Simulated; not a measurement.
# Charge state −1 of V_O-V_Sr in SrO (Fm-3m)

Aim: the structure, spin and electronic states of V_O-V_Sr in SrO (Fm-3m) with charge −1. The model is a cell of 54 host atoms with 1 O and 1 Sr taken out.

Program: an electronic-structure code. Level of theory: plane-wave PAW DFT, r2SCAN; relaxation and single points of a defect supercell at fixed charge in a uniform background. Results are calculated unless marked as measured.

### 1. Starting point

The cell holds 52 atoms: 26 Sr and 26 O. Its edges and angles: a = 10.947 Å, b = 10.947 Å, c = 10.947 Å, α = 60.0°, β = 60.0°, γ = 60.0°. It derives from SrO (space group Fm-3m). Nearest the centre at fractional (0.583, 0.583, 0.417): O33 at 2.88 Å, O45 at 2.88 Å, Sr30 at 2.88 Å, Sr42 at 2.88 Å, O35 at 2.88 Å, O47 at 2.88 Å, Sr32 at 2.88 Å, Sr44 at 2.88 Å. The cell carries charge −1.

Structure file:

```xyz
52
Lattice="0.0000 7.7404 7.7404 7.7404 0.0000 7.7404 7.7404 7.7404 0.0000" Properties=species:S:1:pos:R:3 pbc="T T T"
Sr    2.5801    2.5801    2.5801
O     0.0000    0.0000    0.0000
Sr    5.1603    5.1603    2.5801
O     2.5801    2.5801    0.0000
Sr    7.7404    7.7404    2.5801
O     5.1603    5.1603    0.0000
Sr    5.1603    2.5801    5.1603
O     2.5801    0.0000    2.5801
Sr    7.7404    5.1603    5.1603
O     5.1603    2.5801    2.5801
Sr   10.3205    7.7404    5.1603
O     7.7404    5.1603    2.5801
Sr    7.7404    2.5801    7.7404
O     5.1603    0.0000    5.1603
Sr   10.3205    5.1603    7.7404
O     7.7404    2.5801    5.1603
Sr   12.9007    7.7404    7.7404
O    10.3205    5.1603    5.1603
Sr    2.5801    5.1603    5.1603
O     0.0000    2.5801    2.5801
Sr    5.1603    7.7404    5.1603
O     2.5801    5.1603    2.5801
Sr    7.7404   10.3205    5.1603
O     5.1603    7.7404    2.5801
Sr    5.1603    5.1603    7.7404
O     2.5801    2.5801    5.1603
O     5.1603    5.1603    5.1603
Sr   10.3205   10.3205    7.7404
O     7.7404    7.7404    5.1603
Sr    7.7404    5.1603   10.3205
O     5.1603    2.5801    7.7404
Sr   10.3205    7.7404   10.3205
O     7.7404    5.1603    7.7404
Sr   12.9007   10.3205   10.3205
O    10.3205    7.7404    7.7404
Sr    2.5801    7.7404    7.7404
O     0.0000    5.1603    5.1603
Sr    5.1603   10.3205    7.7404
O     2.5801    7.7404    5.1603
Sr    7.7404   12.9007    7.7404
O     5.1603   10.3205    5.1603
Sr    5.1603    7.7404   10.3205
O     2.5801    5.1603    7.7404
Sr    7.7404   10.3205   10.3205
O     5.1603    7.7404    7.7404
Sr   10.3205   12.9007   10.3205
O     7.7404   10.3205    7.7404
Sr    7.7404    7.7404   12.9007
O     5.1603    5.1603   10.3205
Sr   10.3205   10.3205   12.9007
Sr   12.9007   12.9007   12.9007
O    10.3205   10.3205   10.3205
```

Known beforehand: the electronic dielectric constant, 3.86, and the static one, 21.43, computed on the host (DFPT, PBEsol, on the r2SCAN cell), and a cell off the functional's own equilibrium shifts the ionic part.

The cell's shortest repeat is 10.9 Å.

The total moment is held at 1 μB.

### 2. Relaxation, r2SCAN

Random displacements of about 0.05 Å break the site symmetry at the start, so that the relaxation can reach a distorted minimum if there is one. Forces are taken at one point at (¼, ¼, ¼). The cell holds 1 electron more than the neutral one, with a uniform background that keeps it neutral on the whole. The electron count is odd, so at least one spin is unpaired; this run locks the moment at 1 μB.

File qm1_M1.relax/input.yaml:

```yaml
crystal:
  lattice:
    - [0.0, 2.58013597, 2.58013597]
    - [2.58013597, 0.0, 2.58013597]
    - [2.58013597, 2.58013597, 0.0]
  atoms:
    - { symbol: Sr, position: [0.5, 0.5, 0.5] }
    - { symbol: O, position: [0.0, 0.0, 0.0] }
  supercell: [3, 3, 3]
  defects: [{ vacancy: 51 }, { vacancy: 26 }]
total_charge: -1
basis:
  ecutwfc: 500
  xc_grid: 2
hamiltonian:
  xc: r2scan
  pseudopotentials: { kind: paw, paw: { folder: soft_1 } }
kpoints:
  mp_grid: { grid: [1, 1, 1], shift: [0.25, 0.25, 0.25] }
magnetization:
  spin_polarized: true
  initial_magnetization: 1
  spin_locking: { lock_magnetization: hard }
scf:
  occupations: { method: fixed }
  max_iter: 60
output:
  forces: true
  charged_corrections:
    epsilon: 3.86
    static_epsilon: 21.43
    defect_position: [0.583333, 0.583333, 0.416667]
relax:
  f_tol: 0.02
  max_steps: 80
  random_displacement: { amplitude: 0.05, seed: 7881 }
checkpoint:
  write: "../qm1_M1.relax.run"
  compress: false
  write_wavefunctions: true
  write_every: 100000
```

Launch:

```console
> dft run input.yaml --threads 4 --pin off --max-ram 15073MiB --backend cpu --events-out ev --progress --plain --runs-dir out
```

Numbers of over 12 decimals in the logs are rounded to 6 here.

What it wrote:

```text
[... repeated set-up lines and file paths are left out, and long positions are rounded to six places ...]
Warning: This run holds its total moment fixed (magnetization.spin_locking.lock_magnetization: hard) and mixes its density by anderson or broyden (scf.mixing.algorithm, typed or taken by auto). [...]
Engine: dft, aarch64-unknown-linux-gnu
Pseudopotentials: kind: paw
Pseudopotential: Sr, paw, valence charge 10, recommended cutoff 500 eV (meta_gga), soft_1/Sr.paw
Pseudopotential: O, paw, valence charge 6, recommended cutoff 500 eV (meta_gga), soft_1/O.paw
Functional definition: r2SCAN
  parameter k0 = 0.174
  parameter k1 = 0.065
  parameter a1 = 4.9479
  exchange = r2scan_x(k0 = k0, k1 = k1, a1 = a1)
  correlation = r2scan_c
Crystal: 52 atoms, lattice volume = 927.516 Å³
Basis set: ecut = 500 eV, 23505 PW (Γ), exchange–correlation on 160×160×160 points (8 copies of the dense FFT grid, shifted against one another)
Bands: 261, of which v1, the nominal top of the filled ones, is band 209 counted from 1 (208 counted from 0)
Symmetry: 1 space group operations
k-points: 1
Non-local potential: Sr, projectors of the file, l = 0: 3, l = 1: 2, l = 2: 2
Non-local potential: O, projectors of the file, l = 0: 2, l = 1: 2, l = 2: 1
PAW form: soft (Blöchl's): semilocal exchange-correlation on the pseudo side does not see the compensation charge
PAW frozen core: Sr, regenerated for the run's functional (the file was generated under x = pbe(κ = 0.804, μ = 0.219515), c = pbe(β = 0.066725))
PAW frozen core: O, regenerated for the run's functional (the file was generated under x = pbe(κ = 0.804, μ = 0.219515), c = pbe(β = 0.066725))
PAW one-centre angular grid: Sr, 302 points (default); XC on 160 Gauss nodes
PAW one-centre angular grid: O, 302 points (default); XC on 160 Gauss nodes
Initial density: superposition of atomic densities (chi_scale 0.1, normalization cell, long waves kept (reshape's long-wave potential 0.30 eV rms))
Starting moments: Σ|m| = 1 μB on 52 of 52 sites
Initial wavefunctions: pseudopotential atomic-orbital guess
Functional: x = r2scan, c = r2scan; τ floored in thin density (d = 2e-4 eV/Å³)
SCF iter   1: F=—  HF=-107290.361503 eV  |F-HF|=—  |Δ(HF+E_count)|=         —  Δρ=4.05e-2 (↑3.96e-2 ↓4.05e-2)  dr2=5.11e1  dr2_τ=4.87e-1  dr2_m=7.92e-2  M=1.000 μB ∫|m|=1.080 μB  β_m=1.20  ethr=3.10e-3  ⟨swp⟩=14.0  Hψ=3632  notcnv=0  defer=98
preconditioner: auto → Resta (q_TF=auto, 2.388 Å⁻¹)  ε∞=3.2  [insulator: Δε(μ)=0.204 eV  Ē_g=15.841 eV  n_scr=180 (ndim 8)  ℏωp=23.3 eV  f_vac=0.003  ε∞_Penn≈3.2]
spin=Collinear: Resta preconditioning applied to the charge; magnetization (m = ρ↑ − ρ↓) channel mixes plain (no charge-response kernel on spin).
SCF iter   2: F=—  HF=-107286.819321 eV  |F-HF|=—  |Δ(HF+E_count)|=    3.54e0  Δρ=1.58e-2 (↑1.53e-2 ↓1.58e-2)  dr2=9.21e0  dr2_τ=2.24e-1  dr2_m=7.09e-2  M=1.000 μB ∫|m|=1.176 μB  β_m=1.20  ethr=3.10e-3  ⟨swp⟩=4.0  Hψ=1030  notcnv=0  defer=98  κ⁻¹=1.0e0(r=1)
SCF iter   3: F=—  HF=-107287.298099 eV  |F-HF|=—  |Δ(HF+E_count)|=   4.79e-1  Δρ=1.04e-2 (↑1.04e-2 ↓1.02e-2)  dr2=4.72e0  dr2_τ=4.66e-2  dr2_m=2.36e-3  M=1.000 μB ∫|m|=1.093 μB  β_m=1.20  ethr=2.21e-3  ⟨swp⟩=4.5  Hψ=578  notcnv=0  defer=98  κ⁻¹=3.6e-2(r=2)
SCF iter   4: F=—  HF=-107288.558790 eV  |F-HF|=—  |Δ(HF+E_count)|=    1.26e0  Δρ=4.92e-3 (↑4.92e-3 ↓4.86e-3)  dr2=1.11e0  dr2_τ=8.93e-3  dr2_m=4.81e-3  M=1.000 μB ∫|m|=1.051 μB  β_m=1.20  ethr=1.13e-3  ⟨swp⟩=5.0  Hψ=876  notcnv=0  defer=99  κ⁻¹=1.1e-2(r=3)
SCF iter   5: F=—  HF=-107288.774618 eV  |F-HF|=—  |Δ(HF+E_count)|=   2.16e-1  Δρ=1.93e-3 (↑1.91e-3 ↓1.93e-3)  dr2=9.84e-2  dr2_τ=2.02e-3  dr2_m=6.45e-4  M=1.000 μB ∫|m|=1.047 μB  β_m=1.20  ethr=2.66e-4  ⟨swp⟩=4.0  Hψ=863  notcnv=0  defer=101  κ⁻¹=2.2e-3(r=4)
SCF iter   6: F=—  HF=-107288.798033 eV  |F-HF|=—  |Δ(HF+E_count)|=   2.34e-2  Δρ=1.27e-3 (↑1.27e-3 ↓1.26e-3)  dr2=4.16e-2  dr2_τ=7.69e-4  dr2_m=7.91e-5  M=1.000 μB ∫|m|=1.042 μB  β_m=1.20  ethr=2.36e-5  ⟨swp⟩=5.0  Hψ=508  notcnv=0  defer=101  κ⁻¹=3.0e-4(r=5)
SCF iter   7: F=—  HF=-107288.821933 eV  |F-HF|=—  |Δ(HF+E_count)|=   2.39e-2  Δρ=2.63e-4 (↑2.63e-4 ↓2.63e-4)  dr2=2.25e-3  dr2_τ=3.95e-5  dr2_m=5.12e-5  M=1.000 μB ∫|m|=1.040 μB  β_m=1.20  ethr=9.97e-6  ⟨swp⟩=6.5  Hψ=867  notcnv=0  defer=101  κ⁻¹=5.7e-5(r=6)
SCF iter   8: F=—  HF=-107288.824757 eV  |F-HF|=—  |Δ(HF+E_count)|=   2.82e-3  Δρ=1.75e-4 (↑1.71e-4 ↓1.75e-4)  dr2=9.83e-4  dr2_τ=1.49e-5  dr2_m=1.22e-6  M=1.000 μB ∫|m|=1.040 μB  β_m=1.20  ethr=5.39e-7  ⟨swp⟩=2.0  Hψ=619  notcnv=0  defer=101  κ⁻¹=4.1e-6(r=7)
SCF iter   9: F=—  HF=-107288.825161 eV  |F-HF|=—  |Δ(HF+E_count)|=   4.04e-4  Δρ=6.84e-5 (↑6.83e-5 ↓6.84e-5)  dr2=1.70e-4  dr2_τ=2.69e-6  dr2_m=3.25e-6  M=1.000 μB ∫|m|=1.040 μB  β_m=1.20  ethr=2.36e-7  ⟨swp⟩=3.0  Hψ=751  notcnv=0  defer=101  κ⁻¹=1.6e-6(r=8)
SCF iter  10: F=—  HF=-107288.825235 eV  |F-HF|=—  |Δ(HF+E_count)|=   7.40e-5  Δρ=2.84e-5 (↑2.77e-5 ↓2.84e-5)  dr2=4.76e-5  dr2_τ=3.16e-7  dr2_m=1.40e-7  M=1.000 μB ∫|m|=1.040 μB  β_m=1.20  ethr=4.07e-8  ⟨swp⟩=3.0  Hψ=769  notcnv=0  defer=101  κ⁻¹=5.1e-6(r=8)
SCF iter  11: F=—  HF=-107288.825249 eV  |F-HF|=—  |Δ(HF+E_count)|=   1.40e-5  Δρ=1.71e-5 (↑1.71e-5 ↓1.65e-5)  dr2=1.62e-5  dr2_τ=1.46e-7  dr2_m=5.52e-8  M=1.000 μB ∫|m|=1.040 μB  β_m=1.20  ethr=1.14e-8  ⟨swp⟩=2.0  Hψ=464  notcnv=0  defer=101  κ⁻¹=2.3e-6(r=8)
SCF iter  12: F=-107288.825258 eV  HF=-107288.825256 eV  |F-HF|=1.46e-6  |Δ(HF+E_count)|=   7.27e-6  Δρ=9.96e-6 (↑9.01e-6 ↓9.96e-6)  dr2=2.39e-6  dr2_τ=4.97e-8  dr2_m=3.63e-8  M=1.000 μB ∫|m|=1.039 μB  ethr=2.40e-9  ⟨swp⟩=5.0  Hψ=1689  notcnv=0
SCF 1 converged in 12 iterations: F = -107288.825258 eV  dr2 = 2.39e-6
  greatest PAW one-centre occupation: 0.990 electrons in one spin orbital (limit 2), on the Sr atom at site 47 (counted from 0), in its partial waves of l = 0
relax step   1: F+E_penalty+E_count = -107288.82525777 eV  Δ(F+E_penalty+E_count) = +0.000e0 eV  max|allowed force component| = 1.951e0 eV/Å  Δτ_max = 0.0000 Å  (12 SCF iters, dr2 threshold 1.00e-5 eV, accepted)
[... the SCF cycles and remarks between the steps are left out from here to the last step ...]
relax step   2: F+E_penalty+E_count = -107290.75221124 eV  Δ(F+E_penalty+E_count) = -1.927e0 eV  max|allowed force component| = 7.680e-1 eV/Å  Δτ_max = 0.1978 Å  (8 SCF iters, dr2 threshold 1.00e-4 eV, accepted)
relax step   3: F+E_penalty+E_count = -107291.07082829 eV  Δ(F+E_penalty+E_count) = -3.186e-1 eV  max|allowed force component| = 2.990e-2 eV/Å  Δτ_max = 0.0777 Å  (7 SCF iters, dr2 threshold 3.69e-5 eV, accepted)
relax step   4: F+E_penalty+E_count = -107291.07083183 eV  Δ(F+E_penalty+E_count) = -3.545e-6 eV  max|allowed force component| = 2.954e-2 eV/Å  Δτ_max = 0.0000 Å  (6 SCF iters, accepted)
SCF iter   1: F=—  HF=-107291.068072 eV  |F-HF|=—  |Δ(HF+E_count)|=         —  Δρ=1.70e-4 (↑1.70e-4 ↓1.66e-4)  dr2=7.46e-4  dr2_τ=3.00e-3  dr2_m=6.73e-7  M=1.000 μB ∫|m|=1.035 μB  β_m=1.20  ethr=2.11e-6  ⟨swp⟩=6.0  Hψ=1227  notcnv=0  defer=100
SCF iter   2: F=—  HF=-107291.070234 eV  |F-HF|=—  |Δ(HF+E_count)|=   2.16e-3  Δρ=1.07e-4 (↑1.06e-4 ↓1.07e-4)  dr2=3.16e-4  dr2_τ=5.66e-6  dr2_m=2.85e-8  M=1.000 μB ∫|m|=1.035 μB  β_m=1.20  ethr=1.79e-7  ⟨swp⟩=2.0  Hψ=979  notcnv=0  defer=101  κ⁻¹=1.0e0(r=1)
SCF iter   3: F=—  HF=-107291.070190 eV  |F-HF|=—  |Δ(HF+E_count)|=   4.40e-5  Δρ=6.03e-5 (↑6.03e-5 ↓6.00e-5)  dr2=1.05e-4  dr2_τ=1.56e-6  dr2_m=1.18e-8  M=1.000 μB ∫|m|=1.035 μB  β_m=1.20  ethr=7.57e-8  ⟨swp⟩=1.5  Hψ=430  notcnv=0  defer=100  κ⁻¹=2.0e-2(r=2)
SCF iter   4: F=—  HF=-107291.070178 eV  |F-HF|=—  |Δ(HF+E_count)|=   1.13e-5  Δρ=1.69e-5 (↑1.67e-5 ↓1.69e-5)  dr2=8.63e-6  dr2_τ=1.66e-7  dr2_m=3.83e-9  M=1.000 μB ∫|m|=1.035 μB  β_m=1.20  ethr=2.52e-8  ⟨swp⟩=3.0  Hψ=929  notcnv=0  defer=100  κ⁻¹=8.9e-4(r=3)
SCF iter   5: F=—  HF=-107291.071899 eV  |F-HF|=—  |Δ(HF+E_count)|=   1.72e-3  Δρ=1.02e-5 (↑1.02e-5 ↓1.01e-5)  dr2=3.31e-6  dr2_τ=4.46e-8  dr2_m=1.31e-9  M=1.000 μB ∫|m|=1.035 μB  β_m=1.20  ethr=2.07e-9  ⟨swp⟩=2.0  Hψ=562  notcnv=0  defer=93  κ⁻¹=3.5e-4(r=4)
SCF iter   6: F=—  HF=-107291.071900 eV  |F-HF|=—  |Δ(HF+E_count)|=   6.59e-7  Δρ=4.16e-6 (↑4.16e-6 ↓4.11e-6)  dr2=4.25e-7  dr2_τ=1.06e-8  dr2_m=2.05e-9  M=1.000 μB ∫|m|=1.035 μB  β_m=1.20  ethr=7.93e-10  ⟨swp⟩=2.0  Hψ=595  notcnv=0  defer=93  κ⁻¹=6.2e-5(r=5)
SCF iter   7: F=-107291.071900 eV  HF=-107291.071900 eV  |F-HF|=3.11e-8  |Δ(HF+E_count)|=   1.55e-7  Δρ=1.86e-6 (↑1.83e-6 ↓1.86e-6)  dr2=6.62e-8  dr2_τ=1.72e-9  dr2_m=1.26e-10  M=1.000 μB ∫|m|=1.035 μB  ethr=2.40e-11  ⟨swp⟩=4.5  Hψ=1678  notcnv=0
SCF 5 converged in 7 iterations: F = -107291.071900 eV  dr2 = 6.62e-8
relax step   5: F+E_penalty+E_count = -107291.07190026 eV  Δ(F+E_penalty+E_count) = -1.068e-3 eV  max|allowed force component| = 3.146e-3 eV/Å  Δτ_max = 0.0048 Å  (7 SCF iters, accepted)
NSCF: frozen V_eff on 1 k-points
the band table was solved once a step of the walk had ended and its energy, with any forces and stress, was formed, with the checks that follow a solve (2798 applications of the Hamiltonian). They found nothing against the state; [...]
iter 1 solved again at ethr=1.59e-11 eV; its pass at ethr=3.10e-3 eV (dr2=6.63e-8 eV) is discarded
SCF iter   1: F=—  HF=-107291.071900 eV  |F-HF|=—  |Δ(HF+E_count)|=         —  Δρ=1.86e-6 (↑1.83e-6 ↓1.86e-6)  dr2=6.62e-8  dr2_τ=1.72e-9  dr2_m=1.26e-10  M=1.000 μB ∫|m|=1.035 μB  β_m=1.20  ethr=1.59e-11  ⟨swp⟩=1.0  Hψ=1456  notcnv=0
SCF iter   2: F=-107291.071900 eV  HF=-107291.071900 eV  |F-HF|=2.45e-8  |Δ(HF+E_count)|=   1.37e-8  Δρ=1.34e-6 (↑1.34e-6 ↓1.34e-6)  dr2=3.75e-8  dr2_τ=8.96e-10  dr2_m=3.71e-12  M=1.000 μB ∫|m|=1.035 μB  ethr=1.59e-11  ⟨swp⟩=3.0  Hψ=1257  notcnv=0
SCF 6 converged in 2 iterations: F = -107291.071900 eV  dr2 = 3.75e-8
NSCF: frozen V_eff on 1 k-points
the band table was solved once a step of the walk had ended and its energy, with any forces and stress, was formed, with the checks that follow a solve (1856 applications of the Hamiltonian). They found nothing against the state; [...]
SCF converged after 2 iterations
Stability not checked: this state was not tested for a lower state beside it, because the mixer in use, unlike msr1, does not test its closes by its own steps (another_mixer; see scf.mixing.algorithm and scf.lower_state_search)
Magnetization: 1.0000 μB (209.0000 up, 208.0000 down)
Absolute magnetization: 1.0340 μB (∫|ρ↑−ρ↓|, with the PAW one-centre terms)
Spin contamination: 0.0010 ħ² per cell (⟨S²⟩ above its minimum at these occupations)
Per-site moments (μB) at R_I (Å): [(0.000310087, 1.059374), (0.00645842, 1.013153), (0.000315924, 1.059743), [... 49 left out ...]
Free energy (F): -107291.071900 eV
Harris-Foulkes:  -107291.071900 eV  (|F-HF|=2.45e-8)
Internal energy: -107291.071900 eV  (E = F + TS)
E sigma→0 (E₀):  -107291.071900 eV
Fermi energy:    9.154897 (↑ 9.154897, ↓ 7.213321) eV
--- Per-component energies (eV) ---
  E_band       = -2044.833441
  E_kinetic    = 10558.842586
  E_local      = -24888.362165  (includes V_loc(G=0)·N_el)
  E_nonlocal   = 7394.137110
  E_hartree    = 6975.519110
  E_xc         = -6197.403027
  E_vxc        = -7182.412884  (∫ρ·V_xc dr)
  E_paw        = -74784.782414  (= ΣΔE_a)
  E_vpaw       = -2290.545789  (= ΣTr[D̂ρ^β])
  E_aug_tail   = 0.007022  (compensation charges beyond the density's cutoff)
  E_vtau       = 412.462545  (kinetic-family band-sum trace: ∫τ·v_τ [+ j·A + Jᵃ·Aᵃ] dr)
  E_ewald      = -26344.402712
  E_core_change = -4.627410  (= ΣΔE_core)
  E_smearing   = -0.000000  (= −TS)
  E_closure    = 0.000000  (closes the sum)
  E_deformation_potential = -17.893349  (in the stress; not in F)
  Σ components = -107291.071900   (vs F -107291.071900, Δ=0.00e0)
--- Forces (eV/Å), atoms counted from 1 ---
  atom   1  Sr     0.00009379    -0.00021541     0.00141392
  atom   2  O     -0.00067591    -0.00020885    -0.00318478
  [... 22 atoms left out ...]
  atom  25  Sr    -0.00074696    -0.00102685     0.00122085
  [... 3 atoms left out ...]
  atom  29  O      0.00001904    -0.00070633    -0.00102702
  atom  30  Sr     0.00076146     0.00047466    -0.00037641
  [... 1 atom left out ...]
  atom  32  Sr     0.00065680    -0.00052588    -0.00136748
  atom  33  O     -0.00124507    -0.00065668     0.00030938
  [... 1 atom left out ...]
  atom  35  O      0.00034381     0.00016403    -0.00063231
  [... 6 atoms left out ...]
  atom  42  Sr     0.00095307     0.00041860    -0.00011765
  [... 1 atom left out ...]
  atom  44  Sr     0.00057150     0.00025992    -0.00161559
  atom  45  O     -0.00086582    -0.00128372    -0.00016649
  [... 1 atom left out ...]
  atom  47  O      0.00048887     0.00029040    -0.00023506
  [... 5 atoms left out ...]
  max |Σ_I F_I| component: 9.92e-3 eV/Å
--- Charged-cell corrections in eV (Makov–Payne, q = -1.000 e, ε = 21.430) ---
  F (periodic)     = -107291.071900  (uncorrected; the corrections below are reported, never added to it)
  E_corr1          = +0.099502  (monopole, q²α_M/2εL)
  F Makov-Payne    = -107290.972398  (F + E_corr1; no measured alignment; for a localised charge, not one spread in a band: unchecked)
  no potential alignment in this run, which stands beside a crystal: run the host's input off dft write-host-input, and read the two finished runs by dft place-levels (neither reads a slab, a wire or a sheet, whose cell leaves a vacuum)
--- Band table (eV) ---
  k-point 0 ↑: bands = ["-26.5032", "-26.4790", "-26.4755", "-26.4592", [... 253 left out ...] "15.0006", "15.0571", "15.0976", "15.1448"]
  k-point 0 ↓: bands = ["-26.4784", "-26.4544", "-26.4500", "-26.4339", [... 253 left out ...] "15.0041", "15.0628", "15.1034", "15.1558"]
--- Relaxed structure (5 steps of the walk, 5 accepted, 0 SCFs on fresh bases) ---
  F+E_penalty+E_count = -107291.07190026 eV   max|allowed force component| = 3.146e-3 eV/Å
  atoms:
    - { symbol: Sr, position: [0.166837, 0.165453, 0.166484] }
    - { symbol: O, position: [-0.002540, -0.003836, 0.002804] }
    [... 22 atoms left out ...]
    - { symbol: Sr, position: [0.500831, 0.499486, 0.173582] }
    [... 3 atoms left out ...]
    - { symbol: O, position: [0.319808, 0.318420, 0.680591] }
    - { symbol: Sr, position: [0.490837, 0.835609, 0.163387] }
    [... 1 atom left out ...]
    - { symbol: Sr, position: [0.490991, 0.835841, 0.509635] }
    - { symbol: O, position: [0.320884, 0.681380, 0.317651] }
    [... 1 atom left out ...]
    - { symbol: O, position: [0.320905, 0.681304, 0.679595] }
    [... 6 atoms left out ...]
    - { symbol: Sr, position: [0.836995, 0.489466, 0.163359] }
    [... 1 atom left out ...]
    - { symbol: Sr, position: [0.837235, 0.489617, 0.509627] }
    - { symbol: O, position: [0.682720, 0.319568, 0.317648] }
    [... 1 atom left out ...]
    - { symbol: O, position: [0.682640, 0.319562, 0.679587] }
    [... 5 atoms left out ...]
```

It took 3.3 min on 4 threads of Arm Neoverse V2, shared host; peak memory 3.7 GiB; 13 min of CPU time.

Relaxation path:

```tsv
step	energy less that of the first step (eV)	largest force component (eV/Å)
1	0.0000	1.9507
2	-1.9270	0.7680
3	-2.2456	0.0299
4	-2.2456	0.0295
5	-2.2466	0.0031
```

The atoms that moved most (Å, from the sites as typed, ahead of the random displacement, the mean shift of all atoms taken out):

```tsv
atom	dx	dy	dz	length
O33	-0.001	-0.222	0.022	0.223
O45	-0.221	-0.001	0.022	0.222
O35	0.220	0.000	0.022	0.221
O47	0.000	0.220	0.022	0.221
O29	-0.001	-0.001	-0.216	0.216
Sr9	0.000	0.076	0.087	0.116
Sr21	0.076	0.000	0.087	0.116
Sr11	-0.075	0.000	0.086	0.114
```

The largest force component ends at 0.0031 eV/Å, within the tolerance of 0.02 eV/Å. The energy fell by 2.25 eV, counted from the randomly displaced start.

Neighbours of the ideal centre at the end:

```tsv
atom	distance (Å)
Sr32	2.948
Sr30	2.948
Sr44	2.957
Sr42	2.958
O35	3.070
O33	3.074
O47	3.079
O45	3.083
```

(Part 1 of 2 ends here.)

[Logs are printed without paths, hosts, clocks, repeated set-up lines and the standing remarks that a program may print on its own settings, such as how far it seeks lower states.]

[Hosts, paths, dates, database ids (printed as entryN), source tags and the programs' standing remarks are cut or masked in the printed files.]

[A defect's name tells the site on which it was built; relaxed atoms can leave that site.]

[For some hosts the program warned that the k-mesh of the response run may be too coarse for force constants and the static dielectric constant; such warnings are not shown here.]
